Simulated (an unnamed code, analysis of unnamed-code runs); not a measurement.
# The vacancy V_F in ScOF (P2_1/c) at charge 0, part 2 of 2

Aim: the structure, spin and electronic states of V_F in ScOF (P2_1/c) with charge 0. The model is a cell of 48 host atoms with 1 F taken out.

unnamed code; plane-wave PAW DFT, r2SCAN; relaxation and single points of a defect supercell.

So far: The starting structure; Relaxing the atoms, r2SCAN.

## (3) Single point on the relaxed structure

Level of this step: plane-wave PAW DFT, r2SCAN; single point of a neutral defect supercell on the structure relaxed with r2SCAN (unnamed code).

This run also reports how far each state near the gap is spread, and the spin density at the nuclei.

q0_M1.point/input.yaml

```yaml
crystal:
  checkpoint: "../q0_M1.relax_smeared.run"
  host: checkpoint
basis:
  ecutwfc: 500
  xc_grid: 2
hamiltonian:
  xc: r2scan
kpoints:
  mp_grid: { grid: [1, 1, 1] }
magnetization:
  spin_polarized: true
  initial_magnetization: 1
  spin_locking: { lock_magnetization: hard }
scf:
  occupations: { method: fermi_dirac, width: 0.01 }
  max_iter: 60
output:
  forces: true
  eigenvalues: true
  charged_corrections:
    epsilon: [[3.33, 0.0, -0.09], [0.0, 4.06, 0.0], [-0.09, 0.0, 3.96]]
    static_epsilon: [[9.23, 0.0, -0.78], [0.0, 15.47, 0.0], [-0.78, 0.0, 14.34]]
    defect_position: [0.493348, 0.800899, 0.634863]
  eigenstates: { localisation: true }
  populations: true
  efg: {}
  band_densities: [{ bands: [v1, v1] }, { bands: [c1, c1] }]
  write_density: true
  write_potential: true
  volumetric_format: npy
  elf: true
checkpoint:
  read: "../q0_M1.relax_smeared.run"
  write: "../q0_M1.point.run"
  compress: false
  write_wavefunctions: false
  write_every: 100000
```

Launch:

```sh
dft run input.yaml --threads 4 --pin off --max-ram 7536MiB --backend cpu --events-out ev --progress --plain --runs-dir out
```

Numbers of over 12 decimals in the logs are rounded to 6 here.

The program printed:

```text
[...]
crystal.checkpoint: the structure is that of <dir>, a `relax` run, at its step 6: its result, under r2scan at a charge of 0 e; 47 atoms read, 0 with a starting moment; crystal.structure_sha256 for this input is
[...]
Crystal: 47 atoms, lattice volume = 548.882 Å³
Basis set: ecut = 500 eV, 13947 PW (Γ), exchange–correlation on 144×128×144 points (8 copies of the dense FFT grid, shifted against one another)
Bands: 236, of which v1, the nominal top of the filled ones, is band 189 counted from 1 (188 counted from 0)
Symmetry: 1 space group operations
[...]
k-points: 1
[...]
Stability of the state it starts from, as read at its close in the collinear treatment: not read, because the mixer in use, unlike msr1, does not test its closes by its own steps (another_mixer); its run was given moments
Starting moments: Σ|m| = 1 μB on 47 of 47 sites; this step starts from the density that it was given
[...]
SCF iter   1: F=—  HF=-55597.254952 eV  |F-HF|=—  |Δ(HF+E_count)|=         —  Δρ=7.00e-7 (↑7.00e-7 ↓6.70e-7)  dr2=1.47e-8  dr2_τ=1.29e-10  dr2_m=1.19e-11  M=1.000 μB ∫|m|=1.039 μB  β_m=1.20  ethr=1.23e-11  ⟨swp⟩=5.5  Hψ=1215  notcnv=0
[...]
SCF iter   2: F=-55597.254952 eV  HF=-55597.254952 eV  |F-HF|=2.50e-9  |Δ(HF+E_count)|=  8.44e-10  Δρ=4.90e-7 (↑4.82e-7 ↓4.90e-7)  dr2=7.59e-9  dr2_τ=6.10e-11  dr2_m=1.35e-12  M=1.000 μB ∫|m|=1.039 μB  ethr=3.89e-12  ⟨swp⟩=7.5  Hψ=1909  notcnv=0
SCF 1 converged in 2 iterations: F = -55597.254952 eV  dr2 = 7.59e-9
[...]
this state was not tested for a lower state beside it, because the mixer in use, unlike msr1, does not test its closes by its own steps (another_mixer; see scf.mixing.algorithm and scf.lower_state_search)
SCF converged after 2 iterations
Magnetization: 1.0000 μB (189.0000 up, 188.0000 down)
Absolute magnetization: 1.0413 μB (∫|ρ↑−ρ↓|, with the PAW one-centre terms)
[...]
Per-site moments (μB) at R_I (Å): [(0.063509, 0.851701), (0.00205419, 0.850059), (0.000567707, 0.851656), [... 44 left out ...]
Free energy (F): -55597.254952 eV
[...]
Internal energy: -55597.254952 eV  (E = F + TS)
E sigma→0 (E₀):  -55597.254952 eV
Fermi energy:    11.098967 (↑ 11.268853, ↓ 9.347018) eV
[...]
--- Forces (eV/Å), atoms counted from 1 ---
  atom   1  Sc    -0.00036160    -0.00063280     0.00055545
  atom   2  Sc    -0.00064286     0.00120380     0.00049522
  [... 8 atoms left out ...]
  atom  11  Sc     0.00033871     0.00038246    -0.00043311
  [... 2 atoms left out ...]
  atom  14  Sc    -0.00125580     0.00102478    -0.00091045
  [... 6 atoms left out ...]
  atom  21  O     -0.00110170    -0.00017870    -0.00018578
  [... 5 atoms left out ...]
  atom  27  O     -0.00013166    -0.00170795    -0.00022179
  [... 9 atoms left out ...]
  atom  37  F      0.00063025     0.00013278    -0.00009107
  [... 1 atom left out ...]
  atom  39  F     -0.00066460     0.00124033     0.00014375
  [... 3 atoms left out ...]
  atom  43  F      0.00061524     0.00003661    -0.00032300
  [... 1 atom left out ...]
  atom  45  F      0.00023654    -0.00028444    -0.00058177
  atom  46  F      0.00029967     0.00027669     0.00059430
  [... 1 atom left out ...]
  max |Σ_I F_I| component: 1.75e-3 eV/Å
--- PAW observables at the nuclei: V_zz in 10²¹ V/m², potentials from the cell's mean, atoms counted from 1 ---
  atom   1  Sc V_zz =    -2.697408   η = 0.7026   by run symmetry: allowed
            electrostatic potential = -2368.009647 V   contact ρ = 48501.858317 e/Å³   contact ρ_s (e/Å³): all electrons +0.317456, valence +0.432134
  [... 18 lines on atoms farther from the defect left out ...]
  atom  11  Sc V_zz =    +3.503558   η = 0.3173   by run symmetry: allowed
[...]
atom  14  Sc V_zz =    +3.549640   η = 0.4198   by run symmetry: allowed
[...]
atom  21  O  V_zz =    -1.106997   η = 0.8044   by run symmetry: allowed
[...]
atom  27  O  V_zz =    +0.782499   η = 0.1454   by run symmetry: allowed
[...]
atom  37  F  V_zz =    +3.557726   η = 0.9376   by run symmetry: allowed
[...]
atom  39  F  V_zz =    -3.492338   η = 0.9565   by run symmetry: allowed
[...]
atom  43  F  V_zz =    -4.049250   η = 0.8209   by run symmetry: allowed
[...]
atom  45  F  V_zz =    -3.724801   η = 0.8185   by run symmetry: allowed
[...]
atom  46  F  V_zz =    -3.430651   η = 0.9195   by run symmetry: allowed
[...]
--- Band table (eV) ---
[...]
--- Löwdin populations: 47 sites ---
  site symbol       q [e]    m [muB]
     0     Sc      9.7895     0.2142
     1     Sc      9.6767     0.0041
  [... 8 atoms left out ...]
    10     Sc      9.8276     0.3166
  [... 2 atoms left out ...]
    13     Sc      9.8062     0.2489
  [... 6 atoms left out ...]
    20      O      6.7410     0.0028
  [... 5 atoms left out ...]
    26      O      6.7421     0.0002
  [... 9 atoms left out ...]
    36      F      7.5207     0.0055
  [... 1 atom left out ...]
    38      F      7.5202     0.0033
  [... 3 atoms left out ...]
    42      F      7.5128     0.0046
  [... 1 atom left out ...]
    44      F      7.5196     0.0053
    45      F      7.5190     0.0066
  [... 1 atom left out ...]
  spilling = 0.002953 (of n_electrons = 377.000000)
--- Band densities, each state counted as filled ---
  window                                       electrons  max residual (eV)  cut levels
  bands: [v1, v1]                    1.000000 + 1.000000             5.2e-5           0
  bands: [c1, c1]                    1.000000 + 1.000000             1.9e-5           0
```

The job ended after 21 s (4 threads of Intel Xeon Platinum 8259CL at 2.50GHz (Skylake/Cascade Lake), shared host; peak memory 1.5 GiB; 76 s of CPU time).

From eigenstates.tsv, first k-point; energies on the run's zero. The participation number counts the atoms that a state is spread over, of 47; bands count from 0.

```
spin  band  energy (eV)  occupation  participation  largest share on  share
down   182        6.766        1.00           19.1               O29   0.08
down   183        6.781        1.00           20.6               O24   0.07
down   184        6.849        1.00           14.7               O27   0.10
down   185        6.859        1.00           14.7               O21   0.10
down   186        6.927        1.00           16.5               O31   0.09
down   187        6.932        1.00           16.7               O23   0.10
down   188       11.757        0.00            9.4              Sc11   0.20
down   189       12.130        0.00           16.2               Sc5   0.11
down   190       12.149        0.00           18.3              Sc13   0.10
down   191       12.184        0.00           20.6              Sc10   0.09
down   192       12.347        0.00           23.3               Sc7   0.08
  up   183        6.775        1.00           20.3               O28   0.07
  up   184        6.842        1.00           14.7               O19   0.09
  up   185        6.854        1.00           14.6               O30   0.10
  up   186        6.921        1.00           16.4               O31   0.09
  up   187        6.928        1.00           16.5               O23   0.10
  up   188       10.441        1.00            7.1              Sc11   0.26
  up   189       12.101        0.00           20.2              Sc14   0.11
  up   190       12.110        0.00           22.1               Sc4   0.07
  up   191       12.162        0.00           20.2               Sc2   0.09
  up   192       12.307        0.00           21.6              Sc11   0.09
  up   193       12.358        0.00           16.0              Sc14   0.13
```

Under r2SCAN at the zone centre alone, the highest filled state is spin up, spread over 7 of 47 atoms, and the lowest empty one, 1.32 eV above it, is spin down, spread over 9 of 47 atoms.

Löwdin populations of the atoms near the centre, and their excess over far atoms of the same element, which can also hold differences between inequivalent host sites (the log counts sites from 0):

```
atom  distance from the centre (Å)  electrons  excess
Sc11                          2.13      9.828   0.150
Sc14                          2.22      9.806   0.129
 Sc1                          2.30      9.790   0.112
 O21                          2.48      6.741   0.001
 F43                          2.54      7.513  -0.008
 F46                          2.70      7.519  -0.002
 F45                          2.74      7.520  -0.001
 F39                          2.76      7.520   0.000
```

The largest moments in the atoms' spheres: Sc11 0.09, Sc14 0.07, Sc1 0.06, F46 0.01, O21 0.01, F43 0.01 μB.

Isotropic hyperfine couplings from the contact spin densities (Fermi contact term with core polarisation, no dipolar part), the largest:

```
atom  isotope  distance from the centre (Å)  contact spin density (e/Å³)  A (MHz)
Sc11     45Sc                          2.13                        0.901    145.2
 F46      19F                          2.70                        0.179    111.8
 F45      19F                          2.74                        0.171    106.8
Sc14     45Sc                          2.22                        0.554     89.3
 F43      19F                          2.54                        0.139     86.9
 F39      19F                          2.76                        0.127     79.3
 F37      19F                          2.77                        0.119     74.2
 Sc1     45Sc                          2.30                        0.317     51.2
 F33      19F                          5.15                       0.0560     34.9
 Sc5     45Sc                          4.11                        0.110     17.8
```

Spin density in the ab plane at fractional z = 0.635, through the centre, with atoms of Sc and O and F within 0.45 Å of it.

Ten even steps from '0' (0.000 e/Å³) to '9' (0.078 e/Å³), each cell a mean:
```
000000000000112210000000000
000000000001234321000000000
000000000013466542100000000
000000000124788642100000000
000000000136899642100000000
000000000247998531000000000
000000000247986420000000000
000000000147874210000000000
000000000136752000000000000
000000000014410000000000000
000000000012100001000000000
000000000144100000000000000
000000000021000000000000000
000000000000000000000000000
000000000000000000000000000
000000000000000000000000000
000000000010000000000000000
000000000000000000000000000
000000000000000000000000000
000000000000000000000000000
000000000000000000000000000
000000000000000000000000000
000000000000000000000000000
000000000000000000000000000
```
Columns run along a (9.5 Å), rows up along b (8.4 Å). Atoms in or near the plane, at fractional coordinates: Sc at (0.38, 0.49), Sc at (0.88, 0.99), Sc at (0.09, 0.76), Sc at (0.59, 0.26), O at (0.38, 0.28), O at (0.88, 0.78), O at (0.13, 0.03), O at (0.63, 0.53), F at (0.99, 0.30).

ELF in the ab plane at fractional z = 0.635, through the centre, with atoms of Sc and O and F within 0.45 Å of it. It is the smooth field of the valence electrons, not physical close to the nuclei.

Ten even steps from '_' (0.01) to '@' (0.98), each cell a mean:
```
::##%%##%%**--__________________..::--::____==####**::
::++##**++::____________..--==--..__________..----::__
....::::..____________--**%%%%##==..________::--====::
__::==**==..________::**@@@@@@@@**::____..==**##%%##++
::****++##--________==%%@@@@@@@@**::____--**%%****%%++
==**..==##::________==%%@@@@@@##--______==####==**##--
++**==**++....::..__::**####**--..______--##%%####**..
==****==..==**++--__..::::::......::::....++####**::__
..::::..==##%%##==____::::..__::++**++--..::====::____
______--##%%%%##::__==**##--..++##%%%%**::____________
____..==##%%##++__==**####==::####**####==____________
______--++**++....******##--==%%**++####--____________
________::--..__::**##**==..++%%######++..____________
----..__________..--==--..__==####**==..____________::
####++::__________::--==--....::::..____________..==##
##%%##--______::++##%%%%##::..--++++--__________==####
**%%**::____..++####**####::==**++**++..______..**%%**
####==______::**%%**==##**::**--::**++________..**%%##
##==..______..++%%######==::##++++##::__....__..++##%%
..____..::..__--**####++....**##**::::++**==____..::::
____--****==::..--==--..____..::..::**%%##**..__......
..::##%%%%##==..__..____________..++%%%%##++__::++**++
::++%%****%%**::________________::**##%%**::..**######
::####==**%%++::________________::++****--__==##******
```
Columns run along a (9.5 Å), rows up along b (8.4 Å). Atoms in or near the plane, at fractional coordinates: Sc at (0.38, 0.49), Sc at (0.88, 0.99), Sc at (0.09, 0.76), Sc at (0.59, 0.26), O at (0.38, 0.28), O at (0.88, 0.78), O at (0.13, 0.03), O at (0.63, 0.53), F at (0.99, 0.30).

Valence density in the ab plane at fractional z = 0.635, through the centre, with atoms of Sc and O and F within 0.45 Å of it. It is the smooth field of the valence electrons, not physical close to the nuclei.

Values in units of 1e0 e/Å³, 13 rows by 16 columns, each cell a mean:
```
0.5 2.1 1.7 0.3 0.0 0.0 0.0 0.0 0.0 0.1 0.1 0.1 0.1 0.9 2.3 0.8
0.2 0.8 0.7 0.1 0.0 0.0 0.0 0.1 0.1 0.0 0.0 0.0 0.1 0.5 1.1 0.5
1.4 5.2 3.5 0.3 0.0 0.0 0.0 0.1 0.1 0.0 0.0 0.0 0.3 3.1 5.0 1.1
2.6 5.7 2.2 0.2 0.1 0.1 0.1 0.1 0.1 0.0 0.0 0.1 0.5 3.0 2.6 0.5
0.5 0.8 0.5 1.3 0.6 0.1 0.2 0.3 0.1 0.2 0.4 0.3 0.2 0.4 0.2 0.1
0.1 0.1 0.8 1.9 0.6 0.5 3.0 2.4 0.4 1.9 3.8 1.0 0.1 0.1 0.1 0.1
0.0 0.1 0.2 0.3 0.1 1.5 4.5 2.0 0.6 3.7 4.0 0.6 0.1 0.0 0.0 0.0
0.6 0.2 0.1 0.0 0.1 0.5 0.9 0.3 0.3 0.8 0.6 0.1 0.0 0.0 0.0 0.3
6.2 0.7 0.0 0.0 0.1 1.3 2.8 0.8 0.5 2.4 1.9 0.2 0.0 0.0 0.3 4.3
3.9 0.3 0.0 0.1 0.5 4.1 5.0 0.9 2.5 6.7 3.7 0.2 0.1 0.1 0.6 5.4
0.2 0.1 0.1 0.1 0.4 1.3 0.9 0.3 1.6 3.0 0.8 0.5 0.3 0.1 0.2 0.5
0.2 0.6 1.6 0.6 0.2 0.1 0.1 0.1 0.1 0.2 0.7 2.1 0.7 0.2 1.1 1.2
0.6 3.6 5.4 1.0 0.1 0.0 0.0 0.1 0.0 0.1 0.6 0.9 0.3 1.1 4.7 2.9
```
Columns run along a (9.5 Å), rows up along b (8.4 Å). Atoms in or near the plane, at fractional coordinates: Sc at (0.38, 0.49), Sc at (0.88, 0.99), Sc at (0.09, 0.76), Sc at (0.59, 0.26), O at (0.38, 0.28), O at (0.88, 0.78), O at (0.13, 0.03), O at (0.63, 0.53), F at (0.99, 0.30).

From the caveats of place-levels on the r2SCAN run of this state at the zone centre alone, each cut to its opening words:

- charge 0 (1 μB): its only k-point is the zone centre, where a defect's energies can be off by tenths of an eV or more
- charge 0 (1 μB): flagged: stability check not made

## (4) Outcome

* charge: 0
* total moment: 1.00 μB, locked in the input
* energy gained in the first finished relaxation of this state as set up: 2.04 eV, from the randomly displaced start
* largest displacement from the ideal sites: 0.09 Å
* atoms nearest to the centre: Sc 2.13, Sc 2.22, Sc 2.30, O 2.48, F 2.54, F 2.70, F 2.74 Å
* highest filled state at the first k-point: spin up, spread over 7 of 47 atoms
* lowest empty state at the first k-point: 1.32 eV above it, spin down, spread over 9 of 47 atoms
* largest contact hyperfine coupling: 145 MHz (45Sc, Sc11)

In words: At charge 0 the cell relaxes by 2.04 eV from its start (a figure that depends in part on that start) in its first finished relaxation; after the last one (r2SCAN) atoms stand up to 0.09 Å from the ideal sites; at the first k-point the highest filled state is spread over 7 of 47 atoms and the lowest empty one lies 1.32 eV above it. place-levels (r2SCAN) holds charge 0 at 1 μB, and puts (+1/0) at 3.95 eV above the valence top, with a gap of 5.04 eV. The energy fell by 2.039 eV from the randomly displaced start; against the sites as typed, O21 ends farthest off, by 0.09 Å, once the mean shift is taken out. Limits: sampling at the zone centre alone can move energies of charged and open-shell states by tenths of an eV or more in cells of this size; the images are only 8.4 Å apart; r2SCAN makes the gap too small and tends to spread out bound carriers.

[Logs are printed without paths, hosts, clocks, repeated set-up lines and the standing remarks that a program may print on its own settings, such as how far it seeks lower states.]

[Hosts, paths, dates, database ids (printed as entryN), source tags and the programs' standing remarks are cut or masked in the printed files.]

[A defect's name tells the site on which it was built; relaxed atoms can leave that site.]

[For some hosts the program warned that the k-mesh of the response run may be too coarse for force constants and the static dielectric constant; such warnings are not shown here.]
